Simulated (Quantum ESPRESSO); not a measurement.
## Ba2FeReO6: which magnetic order is lowest

Aim: find out which collinear order of Ba2FeReO6 costs least.

Calculated with Quantum ESPRESSO 7.5; LDA; plane waves with GBRV 1.5 LDA potentials, no spin-orbit coupling.

## (1) The structure

It takes space group Fm-3m (No. 225, cubic). Conventional cell: a = 8.159 Å, b = 8.159 Å, c = 8.159 Å, α = 90.00°, β = 90.00°, γ = 90.00°. Nearest to Ba lie 12 O at 2.89 Å. Fe has 6 O at 2.10 Å nearest. Re has 6 O at 1.98 Å nearest. Nearest to O lie 1 Re at 1.98 Å and 1 Fe at 2.10 Å and 4 Ba at 2.89 Å. Farther neighbours and most contacts between anions are not listed.

The cell comes from Materials Project 2023-11-01, a database of computed structures, and need not be the stable phase.

## (2) Run 1 (ferro ++)

The signs are those of the starting moments on the seeded atoms, the atoms that are given a moment.

Contents of pw.in:

```
&CONTROL
  calculation = 'scf'
  prefix = 'pwscf'
  outdir = './tmp'
  pseudo_dir = './pseudo'
  disk_io = 'nowf'
/
&SYSTEM
  ibrav = 0
  nat = 10
  ntyp = 4
  ecutwfc = 40
  ecutrho = 280
  nbnd = 60
  occupations = 'smearing'
  smearing = 'fd'
  degauss = 0.00367493
  nspin = 2
  starting_magnetization(1) = 0
  starting_magnetization(2) = 0.25
  starting_magnetization(3) = 0.1333
  starting_magnetization(4) = 0
/
&ELECTRONS
  conv_thr = 2d-08
  electron_maxstep = 150
  mixing_beta = 0.3
/
ATOMIC_SPECIES
Ba    137.3270 ba_lda_v1.uspp.F.UPF
Fe     55.8450 fe_lda_v1.5.uspp.F.UPF
Re    186.2070 re_lda_v1.2.uspp.F.UPF
O      15.9990 o_lda_v1.2.uspp.F.UPF
CELL_PARAMETERS angstrom
   0.0000000000    4.0796711311    4.0796711311
   4.0796711311    0.0000000000    4.0796711311
   4.0796711311    4.0796711311    0.0000000000
ATOMIC_POSITIONS crystal
Ba      0.2500000000    0.2500000000    0.2500000000
Ba      0.7500000000    0.7500000000    0.7500000000
Fe      0.0000000000    0.0000000000    0.0000000000
Re      0.5000000000    0.5000000000    0.5000000000
O       0.7431390000    0.2568610000    0.7431390000
O       0.2568610000    0.7431390000    0.2568610000
O       0.2568610000    0.7431390000    0.7431390000
O       0.2568610000    0.2568610000    0.7431390000
O       0.7431390000    0.2568610000    0.2568610000
O       0.7431390000    0.7431390000    0.2568610000
K_POINTS automatic
4 4 4 0 0 0
```

On the command line:

```sh
$ OMP_NUM_THREADS=1 mpirun -n 4 pw.x -nk 4 -in pw.in > pw.out
```

The program printed:

```text
Program PWSCF v.7.5 starts

     Message from routine setup:
     using ibrav=0 with symmetry is DISCOURAGED, use correct ibrav instead

     K-points division:     npool     =       4
     Subspace diagonalization in iterative solution of the eigenvalue problem:

     G-vector sticks info
     --------------------
     sticks:   dense  smooth     PW     G-vecs:    dense   smooth      PW
     Sum        2287    1303    379                72377    31139    4909

     Using Slab Decomposition

     bravais-lattice index     =            0
     lattice parameter (alat)  =      10.9028  a.u.
     unit-cell volume          =     916.4358 (a.u.)^3
     number of atoms/cell      =           10
     number of atomic types    =            4
     number of electrons       =        87.00
     number of Kohn-Sham states=           60
     kinetic-energy cutoff     =      40.0000  Ry
     charge density cutoff     =     280.0000  Ry
     scf convergence threshold =      2.0E-08
     mixing beta               =       0.3000
     number of iterations used =            8  plain     mixing
     Exchange-correlation= SLA  PZ   NOGX NOGC
                           (   1   1   0   0   0   0   0)

     celldm(1)=  10.902824  celldm(2)=   0.000000  celldm(3)=   0.000000
     celldm(4)=   0.000000  celldm(5)=   0.000000  celldm(6)=   0.000000

     crystal axes: (cart. coord. in units of alat)
               a(1) = (   0.000000   0.707107   0.707107 )
               a(2) = (   0.707107   0.000000   0.707107 )
               a(3) = (   0.707107   0.707107   0.000000 )

     reciprocal axes: (cart. coord. in units 2 pi/alat)
               b(1) = ( -0.707107  0.707107  0.707107 )
               b(2) = (  0.707107 -0.707107  0.707107 )
               b(3) = (  0.707107  0.707107 -0.707107 )

     PseudoPot. # 1 for Ba read from file:
     ba_lda_v1.uspp.F.UPF
     Pseudo is Ultrasoft + core correction, Zval = 10.0
     Generated by new atomic code, or converted to UPF format
     Using radial grid of  907 points,  7 beta functions with:
                l(1) =   0
                l(2) =   0
                l(3) =   1
                l(4) =   1
                l(5) =   2
                l(6) =   2
                l(7) =   3
     Q(r) pseudized with  6 coefficients,  rinner =    1.700   1.700   1.700
                                                       1.700   1.700   1.700
                                                       1.700

     PseudoPot. # 2 for Fe read from file:
     fe_lda_v1.5.uspp.F.UPF
     Pseudo is Ultrasoft + core correction, Zval = 16.0
     Generated by new atomic code, or converted to UPF format
     Using radial grid of  861 points,  6 beta functions with:
                l(1) =   0
                l(2) =   0
                l(3) =   1
                l(4) =   1
                l(5) =   2
                l(6) =   2
     Q(r) pseudized with  8 coefficients,  rinner =    1.000   1.000   1.000
                                                       1.000   1.000

     PseudoPot. # 3 for Re read from file:
     re_lda_v1.2.uspp.F.UPF
     Pseudo is Ultrasoft + core correction, Zval = 15.0
     Generated by new atomic code, or converted to UPF format
     Using radial grid of  981 points,  8 beta functions with:
                l(1) =   0
                l(2) =   0
                l(3) =   1
                l(4) =   1
                l(5) =   2
                l(6) =   2
                l(7) =   3
                l(8) =   3
     Q(r) pseudized with  8 coefficients,  rinner =    1.150   1.150   1.150
                                                       1.150   1.150   1.150
                                                       1.150

     PseudoPot. # 4 for O  read from file:
     o_lda_v1.2.uspp.F.UPF
     Pseudo is Ultrasoft + core correction, Zval =  6.0
     Generated by new atomic code, or converted to UPF format
     Using radial grid of  737 points,  5 beta functions with:
                l(1) =   0
                l(2) =   0
                l(3) =   1
                l(4) =   1
                l(5) =   2
     Q(r) pseudized with  8 coefficients,  rinner =    0.900   0.900   0.900
                                                       0.900   0.900

     atomic species   valence    mass     pseudopotential
     Ba               10.00   137.32700     Ba( 1.00)
     Fe               16.00    55.84500     Fe( 1.00)
     Re               15.00   186.20700     Re( 1.00)
     O                 6.00    15.99900     O ( 1.00)

     Starting magnetic structure
     atomic species   magnetization
     Ba              0.000
     Fe              0.250
     Re              0.133
     O               0.000

     48 Sym. Ops., with inversion, found

   Cartesian axes

     site n.     atom                  positions (alat units)
         1        Ba     tau(   1) = (   0.3535534   0.3535534   0.3535534  )
         2        Ba     tau(   2) = (   1.0606602   1.0606602   1.0606602  )
         3        Fe     tau(   3) = (   0.0000000   0.0000000   0.0000000  )
         4        Re     tau(   4) = (   0.7071068   0.7071068   0.7071068  )
         5        O      tau(   5) = (   0.7071068   1.0509573   0.7071068  )
         6        O      tau(   6) = (   0.7071068   0.3632563   0.7071068  )
         7        O      tau(   7) = (   1.0509573   0.7071068   0.7071068  )
         8        O      tau(   8) = (   0.7071068   0.7071068   0.3632563  )
         9        O      tau(   9) = (   0.3632563   0.7071068   0.7071068  )
        10        O      tau(  10) = (   0.7071068   0.7071068   1.0509573  )

     number of k points=     8  Fermi-Dirac smearing, width (Ry)=  0.0037
                       cart. coord. in units 2pi/alat
        k(    1) = (   0.0000000   0.0000000   0.0000000), wk =   0.0156250
        k(    2) = (   0.1767767   0.1767767  -0.1767767), wk =   0.1250000
        k(    3) = (  -0.3535534  -0.3535534   0.3535534), wk =   0.0625000
        k(    4) = (   0.3535534   0.0000000   0.0000000), wk =   0.0937500
        k(    5) = (  -0.1767767  -0.5303301   0.5303301), wk =   0.3750000
        k(    6) = (   0.0000000  -0.3535534   0.3535534), wk =   0.1875000
        k(    7) = (  -0.7071068   0.0000000   0.0000000), wk =   0.0468750
        k(    8) = (  -0.7071068   0.3535534   0.0000000), wk =   0.0937500

     Dense  grid:    72377 G-vectors     FFT dimensions: (  60,  60,  60)

     Smooth grid:    31139 G-vectors     FFT dimensions: (  45,  45,  45)

     Check: negative core charge=   -0.000011
     Generating pointlists ...
     new r_m :   0.2063 (alat units)  2.2491 (a.u.) for type    1
     new r_m :   0.1498 (alat units)  1.6337 (a.u.) for type    2
     new r_m :   0.1418 (alat units)  1.5464 (a.u.) for type    3
     new r_m :   0.1418 (alat units)  1.5464 (a.u.) for type    4

     Initial potential from superposition of free atoms

     starting charge      85.4745, renormalised to      87.0000

     negative rho (up, down):  1.750E-01 1.571E-01
     Starting wfcs are   76 randomized atomic wfcs

     Self-consistent Calculation

     iteration #  1     ecut=    40.00 Ry     beta= 0.30
     Davidson diagonalization with overlap
     ethr =  1.00E-02,  avg # of iterations =  2.0

     negative rho (up, down):  1.765E-01 1.637E-01

     total energy              =    -774.24828979 Ry
     estimated scf accuracy    <       6.22900442 Ry

     total magnetization       =     3.00 Bohr mag/cell
     absolute magnetization    =     3.03 Bohr mag/cell

     iteration #  2     ecut=    40.00 Ry     beta= 0.30
     Davidson diagonalization with overlap
     ethr =  7.16E-03,  avg # of iterations =  2.2

     negative rho (up, down):  1.715E-01 1.606E-01

     total energy              =    -773.76370182 Ry
     estimated scf accuracy    <      32.60305185 Ry

     total magnetization       =     0.92 Bohr mag/cell
     absolute magnetization    =     1.01 Bohr mag/cell

     iteration #  3     ecut=    40.00 Ry     beta= 0.30
     Davidson diagonalization with overlap
     ethr =  7.16E-03,  avg # of iterations =  2.1

     negative rho (up, down):  1.688E-01 1.608E-01

     total energy              =    -776.06560631 Ry
     estimated scf accuracy    <       2.54502454 Ry

     total magnetization       =     2.78 Bohr mag/cell
     absolute magnetization    =     2.84 Bohr mag/cell

     [... further iterations left out ...]

     iteration # 16     ecut=    40.00 Ry     beta= 0.30
     Davidson diagonalization with overlap
     ethr =  6.04E-10,  avg # of iterations =  2.9

     negative rho (up, down):  1.694E-01 1.547E-01

     total energy              =    -776.18169624 Ry
     estimated scf accuracy    <       0.00000015 Ry

     total magnetization       =     3.04 Bohr mag/cell
     absolute magnetization    =     4.85 Bohr mag/cell

     iteration # 17     ecut=    40.00 Ry     beta= 0.30
     Davidson diagonalization with overlap
     ethr =  1.78E-10,  avg # of iterations =  2.5

     negative rho (up, down):  1.694E-01 1.548E-01

     total energy              =    -776.18169633 Ry
     estimated scf accuracy    <       0.00000009 Ry

     total magnetization       =     3.04 Bohr mag/cell
     absolute magnetization    =     4.85 Bohr mag/cell

     iteration # 18     ecut=    40.00 Ry     beta= 0.30
     Davidson diagonalization with overlap
     ethr =  9.96E-11,  avg # of iterations =  1.4

     negative rho (up, down):  1.694E-01 1.547E-01

     total energy              =    -776.18169635 Ry
     estimated scf accuracy    <       0.00000005 Ry

     total magnetization       =     3.04 Bohr mag/cell
     absolute magnetization    =     4.85 Bohr mag/cell

     iteration # 19     ecut=    40.00 Ry     beta= 0.30
     Davidson diagonalization with overlap
     ethr =  5.46E-11,  avg # of iterations =  2.0

     negative rho (up, down):  1.694E-01 1.547E-01

     Magnetic moment per site  (integrated on atomic sphere of radius R)
     atom   1 (R=0.206)  charge=  6.9584  magn= -0.0089
     atom   2 (R=0.206)  charge=  6.9584  magn= -0.0089
     atom   3 (R=0.150)  charge= 13.3433  magn=  3.4682
     atom   4 (R=0.142)  charge=  9.5222  magn= -0.4768
     atom   5 (R=0.142)  charge=  5.4000  magn=  0.0361
     atom   6 (R=0.142)  charge=  5.4000  magn=  0.0361
     atom   7 (R=0.142)  charge=  5.4000  magn=  0.0361
     atom   8 (R=0.142)  charge=  5.4000  magn=  0.0361
     atom   9 (R=0.142)  charge=  5.4000  magn=  0.0361
     atom  10 (R=0.142)  charge=  5.4000  magn=  0.0361

     End of self-consistent calculation

     [... lines left out ...]
     the Fermi energy is    12.1783 ev

!    total energy              =    -776.18169637 Ry
     estimated scf accuracy    <          4.9E-10 Ry
     smearing contrib. (-TS)   =      -0.00140523 Ry
     internal energy E=F+TS    =    -776.18029114 Ry

     The total energy is F=E-TS. E is the sum of the following terms:
     one-electron contribution =    -300.56090948 Ry
     hartree contribution      =     199.31601876 Ry
     xc contribution           =    -179.75676989 Ry
     ewald contribution        =    -495.17863053 Ry

     total magnetization       =     3.04 Bohr mag/cell
     absolute magnetization    =     4.85 Bohr mag/cell

     convergence has been achieved in  19 iterations

=------------------------------------------------------------------------------=
   JOB DONE.
=------------------------------------------------------------------------------=
```

Elapsed: 65 s, on 4 MPI ranks of Arm Neoverse V1, shared host; peak memory 1.2 GiB; 4.3 min of CPU time.

Spin moment in the atom's sphere by atom:

```tsv
atom	spin moment in the atom's sphere (μB)
Ba1	-0.01
Ba2	-0.01
Fe3	3.47
Re4	-0.48
O5	0.04
O6	0.04
O7	0.04
O8	0.04
O9	0.04
O10	0.04
```

Read from the output:

| Quantity | Value |
| --- | --- |
| smearing term TS | 0.01912 eV |
| magnetization | 3.042 μB |
| absolute magnetization | 4.849 μB |
| final state | ferrimagnetic |

The typed signs were not kept.

(Continued in part 2 of 2.)

[Logs and program files are shortened in this print: banners, set-up blocks, solver, clock and traceback lines can be left out without a mark of their own.]

[Logs are printed without paths, hosts, clocks, repeated set-up lines and the standing remarks that a program may print on its own settings, such as how far it seeks lower states.]

[Hosts, paths, dates, database ids (printed as entryN), source tags and the programs' standing remarks are cut or masked in the printed files.]

[Where a cell is said to come from a database of computed structures, the database is the Materials Project.]
